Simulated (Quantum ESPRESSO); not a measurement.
# GdIn: energy against a fixed spin moment

How stiff is the total moment of GdIn, and does E(M) have further minima?

Main program and level: Quantum ESPRESSO 7.5; PBE with U = 4.8 eV on Gd f (atomic projectors); plane waves with SSSP 1.3 efficiency PBE potentials, no spin-orbit coupling.

Report form: the programs' logs are mostly left out.

## Step 1: Set-up

The structure is tetragonal, space group P4/mmm (No. 123). Conventional cell: a = 3.830 Å, b = 3.830 Å, c = 3.640 Å, α = 90.00°, β = 90.00°, γ = 90.00°. Nearest to Gd lie 8 In at 3.26 Å and 2 Gd at 3.64 Å. Nearest to In lie 8 Gd at 3.26 Å and 2 In at 3.64 Å. Farther neighbours are not listed.

Coordinates:

```cif
data_structure
_symmetry_space_group_name_H-M 'P 1'
_symmetry_Int_Tables_number 1
_cell_length_a 3.8300
_cell_length_b 3.8300
_cell_length_c 3.6400
_cell_angle_alpha 90.000
_cell_angle_beta 90.000
_cell_angle_gamma 90.000
_cell_volume 53.39
loop_
_atom_site_label
_atom_site_type_symbol
_atom_site_fract_x
_atom_site_fract_y
_atom_site_fract_z
_atom_site_occupancy
Gd1 Gd 0.00000 0.00000 0.00000 1
In2 In 0.50000 0.50000 0.50000 1
```

The cell comes from the Crystallography Open Database.

## Step 2: No moment imposed

Input file pw.in:

```
&CONTROL
  calculation = 'scf'
  prefix = 'pwscf'
  outdir = './tmp'
  pseudo_dir = './pseudo'
  disk_io = 'nowf'
/
&SYSTEM
  ibrav = 0
  celldm(1) = 8
  nat = 2
  ntyp = 2
  ecutwfc = 50
  ecutrho = 400
  nbnd = 26
  occupations = 'smearing'
  smearing = 'fd'
  degauss = 0.00367493
  nspin = 2
  starting_magnetization(1) = 0.3889
  starting_magnetization(2) = 0
/
&ELECTRONS
  conv_thr = 4d-09
  electron_maxstep = 150
  mixing_beta = 0.3
/
ATOMIC_SPECIES
Gd    157.2500 Gd.paw.z_18.atompaw.wentzcovitch.v1.2.upf
In    114.8180 In.pbe-dn-rrkjus_psl.0.2.2.UPF
CELL_PARAMETERS alat
   0.9047063821646    0.0000000000000    0.0000000000000
   0.0000000000000    0.9047063821646    0.0000000000000
   0.0000000000000    0.0000000000000    0.8598253867047
ATOMIC_POSITIONS crystal
Gd      0.0000000000    0.0000000000    0.0000000000
In      0.5000000000    0.5000000000    0.5000000000
K_POINTS automatic
8 8 8 0 0 0
HUBBARD {atomic}
U Gd-4f 4.8000
```

Launch:

```
$ OMP_NUM_THREADS=1 mpirun -n 2 pw.x -nk 2 -in pw.in > pw.out
```

Elapsed: 1.9 min, on 2 MPI ranks of Arm Neoverse V2, shared host; peak memory 0.75 GiB; 3.7 min of CPU time.

Spin moment in the atom's sphere by atom:

```tsv
atom	spin moment in the atom's sphere (μB)
Gd1	7.21
In2	-0.04
```

Read from the output:

```yaml
smearing_term_ts: 0.01216 eV
magnetization: 7.337 μB
absolute_magnetization: 7.444 μB
final_state: ferromagnetic
```

## Step 3: Moment fixed at 0 μB

The two spin channels are filled to separate Fermi energies, so that the total moment meets the target. Half of the up one less the down one is the slope dE/dM.

Changes to pw.in since step 2:

```diff
@@ -14,3 +14,3 @@
   ecutrho = 400
-  nbnd = 26
+  nbnd = 28
   occupations = 'smearing'
@@ -19,4 +19,5 @@
   nspin = 2
-  starting_magnetization(1) = 0.3889
+  starting_magnetization(1) = 0.0194
   starting_magnetization(2) = 0
+  tot_magnetization = 0
 /
```

Elapsed: 11 min, on 2 MPI ranks; peak memory 0.76 GiB.

Residual by cycle:

cycle, log10 residual and a bar from the least value:
```
        1        1.7 ##############################
       10        0.8 ######################
       19       -0.3 ##############
       28       -0.4 #############
       37       -0.9 #########
       46       -1.3 ######
       54       -1.9 #
       63       -2.0 
       72       -1.0 ########
       81       -1.4 ####
       90       -1.5 ####
       99       -2.0
```

The run was cut off at its time limit.

After 99 cycles the residual stands at 0.011.

## Step 4: Moment fixed at 1.651 μB

Changes to pw.in since step 3:

```diff
@@ -19,5 +19,5 @@
   nspin = 2
-  starting_magnetization(1) = 0.0194
+  starting_magnetization(1) = 0.0917
   starting_magnetization(2) = 0
-  tot_magnetization = 0
+  tot_magnetization = 1.651
 /
```

Wall time 9.9 min (2 MPI ranks); peak memory 0.76 GiB.

Residual by cycle:

cycle, log10 residual and a bar from the least value:
```
        1        1.7 ##############################
        8        0.9 #########################
       16        0.0 ###################
       23       -0.4 ################
       30       -2.9 
       38       -2.9 
       45       -2.8 
       53       -2.5 ###
       60       -2.2 #####
       67       -2.5 ##
       75       -2.6 ##
       82       -2.8 #
```

The run was cut off at its time limit.

After 82 cycles the residual stands at 0.0015.

## Step 5: Moment fixed at 3.301 μB

Changes to pw.in since step 4:

```diff
@@ -14,3 +14,3 @@
   ecutrho = 400
-  nbnd = 28
+  nbnd = 29
   occupations = 'smearing'
@@ -19,5 +19,5 @@
   nspin = 2
-  starting_magnetization(1) = 0.0917
+  starting_magnetization(1) = 0.1834
   starting_magnetization(2) = 0
-  tot_magnetization = 1.651
+  tot_magnetization = 3.301
 /
```

Elapsed: 2.1 min, on 2 MPI ranks; peak memory 0.76 GiB.

Numbers from this step:

```
magnetization                                 : 3.301 μB
absolute magnetization                        : 9.458 μB
half the difference of the two Fermi energies : -1744 meV
largest moment                                : 5.826 μB
```

## Step 6: E(M)

The runs not shown differ in the target, the start and the number of states alone. The point at 7.34 μB is the free run, entered with slope zero.

The energy over the lowest by total spin moment:

```tsv
total spin moment (μB a cell)	energy over the lowest (meV a cell)
3.30	3514
4.95	1327
6.60	175
7.34	0
8.25	190
9.90	1446
```

The dE/dM by total spin moment:

```tsv
total spin moment (μB a cell)	dE/dM (meV/μB)
3.30	-1744
4.95	-998
6.60	-462
7.34	0
8.25	400
9.90	1053
```

Largest site moment against total spin moment:

```tsv
total spin moment (μB a cell)	largest site moment (μB)
3.30	5.83
4.95	6.31
6.60	6.88
7.34	7.21
8.25	7.54
9.90	8.01
```

## Step 7: Results

```json
{
  "moment of the free run": "7.34 μB a cell",
  "ΔE/ΔM² from the lowest point to 8.25 and to 6.60 μB": "226 and 326 meV/μB²"
}
```

The points show one minimum alone. No converged point was had at 0 and 1.651 μB. The cell holds one seeded atom, so opposed orders, which may lie lower, cannot form in it. The 4f shell is half filled, so the spin-only picture is fair.

[Logs and program files are shortened in this print: banners, set-up blocks, solver, clock and traceback lines can be left out without a mark of their own.]

[Logs are printed without paths, hosts, clocks, repeated set-up lines and the standing remarks that a program may print on its own settings, such as how far it seeks lower states.]

[Hosts, paths, dates, database ids (printed as entryN), source tags and the programs' standing remarks are cut or masked in the printed files.]

[Where a cell is said to come from a database of computed structures, the database is the Materials Project.]
